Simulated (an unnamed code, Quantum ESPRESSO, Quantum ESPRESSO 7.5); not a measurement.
**Tuning the work function of Pt(100)**

Aim: how a monolayer of each of several elements shifts the work function of Pt(100).

Method: plane-wave DFT, PBE, GBRV ultrasoft pseudopotentials (geometry by the unnamed code with PAW datasets; geometry under PBE), in Quantum ESPRESSO 7.5.

**Measured values to reproduce.**

For Pt (clean (100) face, which reconstructs), “Anisotropic work function of elemental crystals” (2019, arxiv:1902.07811) quotes earlier work: work function (clean (100) face, which reconstructs) 5.7 eV.

### 1. The starting structure

The cell holds 5 atoms: 5 Pt. Cell: a = 2.772 Å, b = 2.772 Å, c = 23.840 Å, α = 90.0°, β = 90.0°, γ = 90.0°. It derives from Pt. Vacuum lies along c.

This is the clean slab. Each overlayer is one atom a surface cell, set on the hollow site and held there by symmetry.

### 2. Relaxation with the unnamed code, clean face

The geometry comes first, from a plane-wave PAW code, so that the later runs on this slab share one structure.

File input.yaml:

```yaml
crystal:
  lattice:
    - [2.7718585823, 0.0, 0.0]
    - [0.0, 2.7718585823, 0.0]
    - [0.0, 0.0, 23.84]
  atoms:
    - { symbol: Pt, position: [0.0, 0.0, 0.3355704698] }
    - { symbol: Pt, position: [0.5, 0.5, 0.4177852349] }
    - { symbol: Pt, position: [0.0, 0.0, 0.5] }
    - { symbol: Pt, position: [0.5, 0.5, 0.5822147651] }
    - { symbol: Pt, position: [0.0, 0.0, 0.6644295302] }
kpoints:
  mp_grid: { grid: [10, 10, 1] }
hamiltonian:
  xc: pbe
scf:
  occupations: { method: fermi_dirac, width: 0.1 }
  convergence: { dr2_threshold: 1.0e-08 }
efield:
  axis: 3
  dipole_correction: true
  ramp_position: 0.97
  ramp_width: 0.04
relax:
  f_tol: 0.01
  constraints: [{ sites: [0, 1, 2] }]
output:
  write_potential: true
  write_density: true
  volumetric_format: npy
```

Run with:

```
$ dft run input.yaml --threads 4 --pin off --max-ram 8192MiB --backend cpu --events-out ev --progress --plain --runs-dir out
```

Numbers of over 12 decimals in the logs are rounded to 6 here.

Output:

```text
Engine: dft, aarch64-unknown-linux-gnu
Pseudopotentials: kind: paw
Pseudopotential: Pt, paw, valence charge 18, recommended cutoff 420 eV (normal), Pt.paw
Functional definition: PBE
  parameter kappa = 0.804
  parameter beta = 0.066725
  exchange = pbe_x(kappa = kappa, mu = beta*pi^2/3)
  correlation = pbe_c(beta = beta)
Crystal: 5 atoms, lattice volume = 183.167 Å³
Basis set: ecut = 420 eV, 3651 PW (Γ), exchange–correlation on 40×40×320 points (8 copies of the dense FFT grid, shifted against one another)
Bands: 54, of which v1, the nominal top of the filled ones, is band 45 counted from 1 (44 counted from 0)
Symmetry: 8 space group operations
k-points: 21 of 100
Non-local potential: Pt, projectors of the file, l = 0: 3, l = 1: 2, l = 2: 2, l = 3: 1
PAW form: soft (Blöchl's): semilocal exchange-correlation on the pseudo side does not see the compensation charge
PAW one-centre angular grid: Pt, 590 points (default); XC on 64 Gauss nodes
Initial density: superposition of atomic densities (neutral atoms: chi_scale 0, normalization atom), corrected by the library's trained network
Initial wavefunctions: pseudopotential atomic-orbital guess
Functional: x = pbe(κ = 0.804, μ = 0.219515), c = pbe(β = 0.066725)
SCF iter   1: F=—  HF=-62613.496770 eV  |F-HF|=—  |Δ(HF+E_count)|=         —  Δρ=1.21e-2  dr2=2.73e0  ethr=1.77e-3  p=-0.000 e·Å  D=-1.28e-4 V/Å  ΔV_dip=0.00 eV  dr2_dipole=1.86e-5  V_vac-E_F(+/−)=5.13/5.12 eV  ⟨swp⟩=8.1  Hψ=4955  notcnv=0  defer=11
efield: sawtooth ramp at fractional position 0.9700 (set: `efield.ramp_position`, or a place that a band, a saddle search or an elastic batch's reference lends), width 0.0400; the density the first Hamiltonian is built on has a dipole p = -0.000 e·Å; the dipole correction subtracts the counter field D = -1.28e-4 V/Å, which shifts the + side's vacuum level by +0.00 eV against the − side's; the planar-averaged density in the ramp window peaks in size at 1.4e-5 e/Å³
preconditioner: auto → LDOS  [metal: Δε(μ)=0.019 eV  Ē_g=7.268 eV  σ=0.100 eV  W_gap=0.05  n_scr=46 (ndim 8)  ℏωp=19.4 eV  f_vac=0.531  D(μ)=7.86/eV (n_scr^D=72)  β→1.0]
SCF iter   2: F=—  HF=-62613.440114 eV  |F-HF|=—  |Δ(HF+E_count)|=   5.67e-2  Δρ=5.89e-3  dr2=1.51e-1  ethr=1.77e-3  p=-0.000 e·Å  D=-6.19e-6 V/Å  ΔV_dip=0.00 eV  dr2_dipole=3.41e-5  V_vac-E_F(+/−)=5.77/5.77 eV  ⟨swp⟩=2.3  Hψ=1427  notcnv=0  defer=24
SCF iter   3: F=—  HF=-62613.431269 eV  |F-HF|=—  |Δ(HF+E_count)|=   8.84e-3  Δρ=2.15e-3  dr2=6.77e-2  ethr=1.67e-4  p=-0.000 e·Å  D=-4.91e-5 V/Å  ΔV_dip=0.00 eV  dr2_dipole=2.08e-5  V_vac-E_F(+/−)=5.60/5.60 eV  ⟨swp⟩=2.0  Hψ=1743  notcnv=0  defer=27
SCF iter   4: F=—  HF=-62613.426551 eV  |F-HF|=—  |Δ(HF+E_count)|=   4.72e-3  Δρ=5.72e-4  dr2=2.21e-3  ethr=7.52e-5  p=-0.000 e·Å  D=-1.96e-5 V/Å  ΔV_dip=0.00 eV  dr2_dipole=3.72e-6  V_vac-E_F(+/−)=5.70/5.70 eV  ⟨swp⟩=2.0  Hψ=1569  notcnv=0  defer=27
SCF iter   5: F=—  HF=-62613.426328 eV  |F-HF|=—  |Δ(HF+E_count)|=   2.23e-4  Δρ=3.25e-4  dr2=3.52e-4  ethr=2.45e-6  p=-0.000 e·Å  D=-1.09e-5 V/Å  ΔV_dip=0.00 eV  dr2_dipole=1.05e-6  V_vac-E_F(+/−)=5.69/5.69 eV  ⟨swp⟩=2.5  Hψ=1728  notcnv=0  defer=27
SCF iter   6: F=—  HF=-62613.426323 eV  |F-HF|=—  |Δ(HF+E_count)|=   4.68e-6  Δρ=1.52e-4  dr2=9.68e-5  ethr=3.92e-7  p=-0.000 e·Å  D=-2.99e-6 V/Å  ΔV_dip=0.00 eV  dr2_dipole=6.70e-8  V_vac-E_F(+/−)=5.68/5.68 eV  ⟨swp⟩=1.6  Hψ=1205  notcnv=0  defer=27
SCF iter   7: F=—  HF=-62613.426302 eV  |F-HF|=—  |Δ(HF+E_count)|=   2.12e-5  Δρ=5.83e-5  dr2=1.35e-5  ethr=1.08e-7  p=0.000 e·Å  D=2.17e-6 V/Å  ΔV_dip=-0.00 eV  dr2_dipole=2.64e-8  V_vac-E_F(+/−)=5.68/5.68 eV  ⟨swp⟩=1.5  Hψ=1143  notcnv=0  defer=27
SCF iter   8: F=—  HF=-62613.426313 eV  |F-HF|=—  |Δ(HF+E_count)|=   1.06e-5  Δρ=1.65e-5  dr2=1.18e-6  ethr=1.49e-8  p=0.000 e·Å  D=1.27e-6 V/Å  ΔV_dip=-0.00 eV  dr2_dipole=1.29e-9  V_vac-E_F(+/−)=5.68/5.68 eV  ⟨swp⟩=2.0  Hψ=1613  notcnv=0  defer=27
SCF iter   9: F=—  HF=-62613.426329 eV  |F-HF|=—  |Δ(HF+E_count)|=   1.62e-5  Δρ=5.81e-6  dr2=8.46e-8  ethr=1.31e-9  p=0.000 e·Å  D=1.18e-6 V/Å  ΔV_dip=-0.00 eV  dr2_dipole=6.66e-12  V_vac-E_F(+/−)=5.68/5.68 eV  ⟨swp⟩=3.1  Hψ=2148  notcnv=0  defer=25
SCF iter  10: F=-62613.426329 eV  HF=-62613.426329 eV  |F-HF|=2.20e-9  |Δ(HF+E_count)|=   8.19e-9  Δρ=1.46e-6  dr2=5.31e-9  ethr=1.11e-11  p=0.000 e·Å  D=8.00e-7 V/Å  ΔV_dip=-0.00 eV  dr2_dipole=2.48e-11  V_vac-E_F(+/−)=5.68/5.68 eV  ⟨swp⟩=10.4  Hψ=8218  notcnv=0
SCF 1 converged in 10 iterations: F = -62613.426329 eV  dr2 = 5.31e-9
  greatest PAW one-centre occupation: 1.000 electrons in one spin orbital (limit 2), on the Pt atom at site 2 (counted from 0), in its partial waves of l = 0
relax step   1: F+E_penalty+E_count = -62613.42632876 eV  Δ(F+E_penalty+E_count) = +0.000e0 eV  max|allowed force component| = 2.457e-1 eV/Å  Δτ_max = 0.0000 Å  (10 SCF iters, accepted)
Initial density: handed on by an earlier stage of this run
Initial wavefunctions: those handed on with the density
iter 1 solved again at ethr=5.42e-4 eV; its pass at ethr=3.10e-3 eV (dr2=4.88e-1 eV) is discarded
SCF iter   1: F=—  HF=-62613.449661 eV  |F-HF|=—  |Δ(HF+E_count)|=         —  Δρ=9.39e-3  dr2=5.51e-1  ethr=5.42e-4  p=0.000 e·Å  D=1.63e-7 V/Å  ΔV_dip=-0.00 eV  dr2_dipole=2.05e-1  V_vac-E_F(+/−)=5.71/5.71 eV  ⟨swp⟩=1.7  Hψ=4225  notcnv=0  defer=25
efield: sawtooth ramp at fractional position 0.9700 (set: `efield.ramp_position`, or a place that a band, a saddle search or an elastic batch's reference lends), width 0.0400; the density the first Hamiltonian is built on has a dipole p = 0.000 e·Å; the dipole correction subtracts the counter field D = 1.63e-7 V/Å, which shifts the + side's vacuum level by -0.00 eV against the − side's; the planar-averaged density in the ramp window peaks in size at 1.7e-6 e/Å³
eigensolver tolerance schedule calibrated: the retry pair's looser diagonalisation under-reported the residual by θ = 0.11 (0.15/decade); ethr = c·dr2/N_el runs at the constant in force after the calibration composes with the one it found (an armed cap, an earlier calibration), c = 4.3e-2
preconditioner: auto → LDOS  [metal: Δε(μ)=0.011 eV  Ē_g=7.302 eV  σ=0.100 eV  W_gap=0.03  n_scr=46 (ndim 8)  ℏωp=19.4 eV  f_vac=0.525  D(μ)=8.57/eV (n_scr^D=74)  β→1.0]
SCF iter   2: F=—  HF=-62613.444000 eV  |F-HF|=—  |Δ(HF+E_count)|=   5.66e-3  Δρ=4.21e-3  dr2=9.33e-2  ethr=2.66e-4  p=0.005 e·Å  D=5.07e-3 V/Å  ΔV_dip=-0.12 eV  dr2_dipole=2.11e-2  V_vac-E_F(+/−)=5.56/5.68 eV  ⟨swp⟩=2.3  Hψ=1951  notcnv=0  defer=25
[...]
SCF iter   7: F=—  HF=-62613.439291 eV  |F-HF|=—  |Δ(HF+E_count)|=   2.67e-5  Δρ=1.39e-5  dr2=1.28e-6  ethr=1.04e-8  p=-0.001 e·Å  D=-6.47e-4 V/Å  ΔV_dip=0.02 eV  dr2_dipole=2.44e-8  V_vac-E_F(+/−)=5.69/5.67 eV  ⟨swp⟩=2.0  Hψ=1670  notcnv=0  defer=29
SCF iter   8: F=—  HF=-62613.439291 eV  |F-HF|=—  |Δ(HF+E_count)|=   1.36e-8  Δρ=7.22e-6  dr2=2.31e-7  ethr=1.43e-9  p=-0.001 e·Å  D=-6.54e-4 V/Å  ΔV_dip=0.02 eV  dr2_dipole=1.54e-8  V_vac-E_F(+/−)=5.69/5.67 eV  ⟨swp⟩=2.0  Hψ=1598  notcnv=0  defer=29
SCF iter   9: F=—  HF=-62613.439291 eV  |F-HF|=—  |Δ(HF+E_count)|=   1.35e-8  Δρ=3.81e-6  dr2=4.88e-8  ethr=2.56e-10  p=-0.001 e·Å  D=-6.64e-4 V/Å  ΔV_dip=0.02 eV  dr2_dipole=2.11e-9  V_vac-E_F(+/−)=5.69/5.67 eV  ⟨swp⟩=2.2  Hψ=1612  notcnv=0  defer=29
SCF iter  10: F=—  HF=-62613.439291 eV  |F-HF|=—  |Δ(HF+E_count)|=   2.13e-8  Δρ=2.09e-6  dr2=1.50e-8  ethr=5.42e-11  p=-0.001 e·Å  D=-6.66e-4 V/Å  ΔV_dip=0.02 eV  dr2_dipole=2.53e-11  V_vac-E_F(+/−)=5.69/5.67 eV  ⟨swp⟩=2.5  Hψ=1888  notcnv=0  defer=29
SCF iter  11: F=-62613.439291 eV  HF=-62613.439291 eV  |F-HF|=2.61e-9  |Δ(HF+E_count)|=   1.99e-9  Δρ=7.14e-7  dr2=1.81e-9  ethr=1.11e-11  p=-0.001 e·Å  D=-6.65e-4 V/Å  ΔV_dip=0.02 eV  dr2_dipole=9.03e-11  V_vac-E_F(+/−)=5.69/5.67 eV  ⟨swp⟩=9.8  Hψ=7804  notcnv=0
SCF 3 converged in 11 iterations: F = -62613.439291 eV  dr2 = 1.81e-9
relax step   3: F+E_penalty+E_count = -62613.43929058 eV  Δ(F+E_penalty+E_count) = -1.202e-2 eV  max|allowed force component| = 3.944e-2 eV/Å  Δτ_max = 0.0902 Å  (11 SCF iters, accepted)
SCF iter   1: F=—  HF=-62613.439529 eV  |F-HF|=—  |Δ(HF+E_count)|=         —  Δρ=5.35e-4  dr2=1.59e-3  ethr=4.26e-5  p=-0.001 e·Å  D=-6.65e-4 V/Å  ΔV_dip=0.02 eV  dr2_dipole=5.47e-4  V_vac-E_F(+/−)=5.69/5.68 eV  ⟨swp⟩=2.0  Hψ=2018  notcnv=0  defer=29
efield: sawtooth ramp at fractional position 0.9700 (set: `efield.ramp_position`, or a place that a band, a saddle search or an elastic batch's reference lends), width 0.0400; the density the first Hamiltonian is built on has a dipole p = -0.001 e·Å; the dipole correction subtracts the counter field D = -6.65e-4 V/Å, which shifts the + side's vacuum level by +0.02 eV against the − side's; the planar-averaged density in the ramp window peaks in size at 9.3e-7 e/Å³
preconditioner: auto → LDOS  [metal: Δε(μ)=0.002 eV  Ē_g=7.340 eV  σ=0.100 eV  W_gap=0.00  n_scr=46 (ndim 8)  ℏωp=19.4 eV  f_vac=0.528  D(μ)=8.43/eV (n_scr^D=72)  β→1.0]
SCF iter   2: F=—  HF=-62613.439507 eV  |F-HF|=—  |Δ(HF+E_count)|=   2.20e-5  Δρ=2.32e-4  dr2=2.74e-4  ethr=1.76e-6  p=-0.000 e·Å  D=-3.81e-4 V/Å  ΔV_dip=0.01 eV  dr2_dipole=7.67e-5  V_vac-E_F(+/−)=5.68/5.67 eV  ⟨swp⟩=2.0  Hψ=1786  notcnv=0  defer=29
SCF iter   3: F=—  HF=-62613.439485 eV  |F-HF|=—  |Δ(HF+E_count)|=   2.16e-5  Δρ=1.51e-4  dr2=1.17e-4  ethr=3.04e-7  p=-0.001 e·Å  D=-9.68e-4 V/Å  ΔV_dip=0.02 eV  dr2_dipole=2.33e-6  V_vac-E_F(+/−)=5.70/5.67 eV  ⟨swp⟩=2.3  Hψ=1891  notcnv=0  defer=29
SCF iter   4: F=—  HF=-62613.439469 eV  |F-HF|=—  |Δ(HF+E_count)|=   1.60e-5  Δρ=1.68e-5  dr2=1.07e-6  ethr=1.30e-7  p=-0.001 e·Å  D=-7.38e-4 V/Å  ΔV_dip=0.02 eV  dr2_dipole=8.10e-8  V_vac-E_F(+/−)=5.69/5.67 eV  ⟨swp⟩=2.0  Hψ=1633  notcnv=0  defer=29
SCF iter   5: F=—  HF=-62613.439465 eV  |F-HF|=—  |Δ(HF+E_count)|=   4.10e-6  Δρ=8.15e-6  dr2=3.61e-7  ethr=1.19e-9  p=-0.001 e·Å  D=-7.36e-4 V/Å  ΔV_dip=0.02 eV  dr2_dipole=3.01e-10  V_vac-E_F(+/−)=5.69/5.67 eV  ⟨swp⟩=2.9  Hψ=2170  notcnv=0  defer=29
SCF iter   6: F=—  HF=-62613.439465 eV  |F-HF|=—  |Δ(HF+E_count)|=   6.16e-8  Δρ=4.33e-6  dr2=1.40e-7  ethr=4.01e-10  p=-0.001 e·Å  D=-7.31e-4 V/Å  ΔV_dip=0.02 eV  dr2_dipole=7.95e-10  V_vac-E_F(+/−)=5.69/5.67 eV  ⟨swp⟩=1.3  Hψ=1166  notcnv=0  defer=29
SCF iter   7: F=—  HF=-62613.439465 eV  |F-HF|=—  |Δ(HF+E_count)|=   2.45e-8  Δρ=2.10e-6  dr2=2.00e-8  ethr=1.56e-10  p=-0.001 e·Å  D=-7.31e-4 V/Å  ΔV_dip=0.02 eV  dr2_dipole=7.54e-11  V_vac-E_F(+/−)=5.69/5.67 eV  ⟨swp⟩=1.1  Hψ=1158  notcnv=0  defer=29
SCF iter   8: F=-62613.439465 eV  HF=-62613.439465 eV  |F-HF|=3.59e-9  |Δ(HF+E_count)|=   6.13e-9  Δρ=7.22e-7  dr2=2.14e-9  ethr=1.11e-11  p=-0.001 e·Å  D=-7.31e-4 V/Å  ΔV_dip=0.02 eV  dr2_dipole=1.22e-11  V_vac-E_F(+/−)=5.69/5.67 eV  ⟨swp⟩=9.3  Hψ=7378  notcnv=0
SCF 4 converged in 8 iterations: F = -62613.439465 eV  dr2 = 2.14e-9
relax step   4: F+E_penalty+E_count = -62613.43946523 eV  Δ(F+E_penalty+E_count) = -1.746e-4 eV  max|allowed force component| = 1.609e-3 eV/Å  Δτ_max = 0.0077 Å  (8 SCF iters, accepted)
NSCF: frozen V_eff on 21 k-points
the band table was solved once a step of the walk had ended and its energy, with any forces and stress, was formed, with the checks that follow a solve (5749 applications of the Hamiltonian). They found nothing against the state; the energy, forces and stress were not computed again (output.eigenvalues in the input reference)
WARN: The input density's exchange-correlation potential varies sharply where the density is thin. Do not read a vacuum level from v_tot or v_xc, or from such a field of the output density. On a cell that repeats whose density bears no net charge and no dipole along the vacuum's axis use v_es (v_loc + v_h of the components); under efield.dipole_correction with no amplitude use v_es + v_field, which holds any external [...]
SCF converged after 8 iterations
Free energy (F): -62613.439465 eV
Harris-Foulkes:  -62613.439465 eV  (|F-HF|=3.59e-9)
Internal energy: -62613.165905 eV  (E = F + TS)
E sigma→0 (E₀):  -62613.302685 eV
Entropy (-TS):   -0.273560 eV (-54.712 meV/atom)
Fermi energy:    6.251223 eV
Dipole field:    D = -0.000736 V/Å  (p = -0.000745 e·Å, saw-weighted, corrected)
Work function:   Φ+ = 5.6908 eV   Φ− = 5.6732 eV
Levels:          The Fermi level and band energies are counted from a zero that moves with the ramp; work functions are not
--- Per-component energies (eV) ---
  E_band       = -2153.710328
  E_kinetic    = 3185.004187
  E_local      = -139130.280756  (includes V_loc(G=0)·N_el)
  E_nonlocal   = 1001.002434
  E_hartree    = 67871.849215
  E_xc         = -1305.881506
  E_vxc        = -1509.933713  (∫ρ·V_xc dr)
  E_paw        = -47270.485526  (= ΣΔE_a)
  E_vpaw       = -1443.226388  (= ΣTr[D̂ρ^β])
  E_aug_tail   = 0.001007  (compensation charges beyond the density's cutoff)
  E_efield     = 0.000000  (sawtooth field / dipole correction)
  E_vefield    = 0.017594  (∫n·V_field dr)
  E_ewald      = 53035.625039
  E_smearing   = -0.273560  (= −TS)
  E_closure    = 0.000000  (closes the sum)
  Σ components = -62613.439465   (vs F -62613.439465, Δ=0.00e0)
--- Forces (eV/Å), atoms counted from 1 ---
  atom   1  Pt     0.00000000     0.00000000    -0.14859477
  atom   2  Pt     0.00000000     0.00000000    -0.23867060
  atom   3  Pt     0.00000000     0.00000000     0.38598245
  atom   4  Pt    -0.00000000     0.00000000    -0.00032622
  atom   5  Pt    -0.00000000     0.00000000     0.00160896
  max |Σ_I F_I| component: 1.67e-7 eV/Å
--- Band table (eV; the first three rows and the last of 21) ---
  k-point 0: bands = [... 41 lower, 5.2728, 5.7620, 5.8941, 5.8941, 6.2772, 6.3724, 6.5559, 6.5559, ... 5 higher]
  k-point 1: bands = [... 41 lower, 5.3168, 5.3340, 5.3764, 6.0685, 6.0705, 6.1131, 6.2659, 6.5977, ... 5 higher]
  k-point 2: bands = [... 41 lower, 4.9153, 5.2287, 5.2907, 5.7526, 5.9785, 6.3983, 6.4910, 6.7936, ... 5 higher]
  k-point 20: bands = [... 41 lower, 6.7628, 6.8347, 7.3290, 7.3603, 9.2796, 9.2796, 11.5594, 11.5594, ... 5 higher]
--- Relaxed structure (4 steps of the walk, 4 accepted, 0 SCFs on fresh bases) ---
  F+E_penalty+E_count = -62613.43946523 eV   max|allowed force component| = 1.609e-3 eV/Å
  atoms:
    - { symbol: Pt, position: [0.0, 0.0, 0.335570] }
    - { symbol: Pt, position: [0.5, 0.5, 0.417785] }
    - { symbol: Pt, position: [0.0, 0.0, 0.500000] }
    - { symbol: Pt, position: [0.5, 0.5, 0.584655] }
    - { symbol: Pt, position: [0, 0.0, 0.667712] }
```

Run time: 18 s. Hardware: 4 threads of Arm Neoverse V2, shared host; peak memory 0.56 GiB.

Step by step:

```csv
step,energy less that of the first step (eV),largest force component (eV/Å)
1,0.0000,0.2457
2,-0.0009,0.1747
3,-0.0130,0.0394
4,-0.0131,0.0016
```

Forces are held to the 8 operations that the run works with; a distortion that breaks them can't arise in this run.

The atoms that moved most (Å):

```csv
atom,dx,dy,dz,length
Pt5,0.000,0.000,0.078,0.078
Pt4,0.000,0.000,0.058,0.058
```

The relaxation lowers the energy by 3 meV an atom. Held were the atoms numbered 1, 2 and 3; the forces quoted are those on the free ones.

Read from the output:

| Quantity | Value |
| --- | --- |
| free energy | -62613.4395 eV |
| energy at zero smearing | -62613.3027 eV |
| smearing term TS | 0.2736 eV |
| Fermi energy | 6.251 eV |
| symmetry operations | 8 |
| work function of the upper face | 5.691 eV |
| work function of the lower face | 5.673 eV |
| dipole along the normal | -7.45e-4 e·Å |

(Continued in part 2 of 7.)

[Logs are printed without paths, hosts, clocks, repeated set-up lines and the standing remarks that a program may print on its own settings, such as how far it seeks lower states.]

[Hosts, paths, dates, database ids (printed as entryN), source tags and the programs' standing remarks are cut or masked in the printed files.]

[Maps of the electrostatic potential energy from the unnamed code leave out the sawtooth potential of an applied field or a dipole correction, so their vacuum need not be flat; planar profiles and work functions include it.]
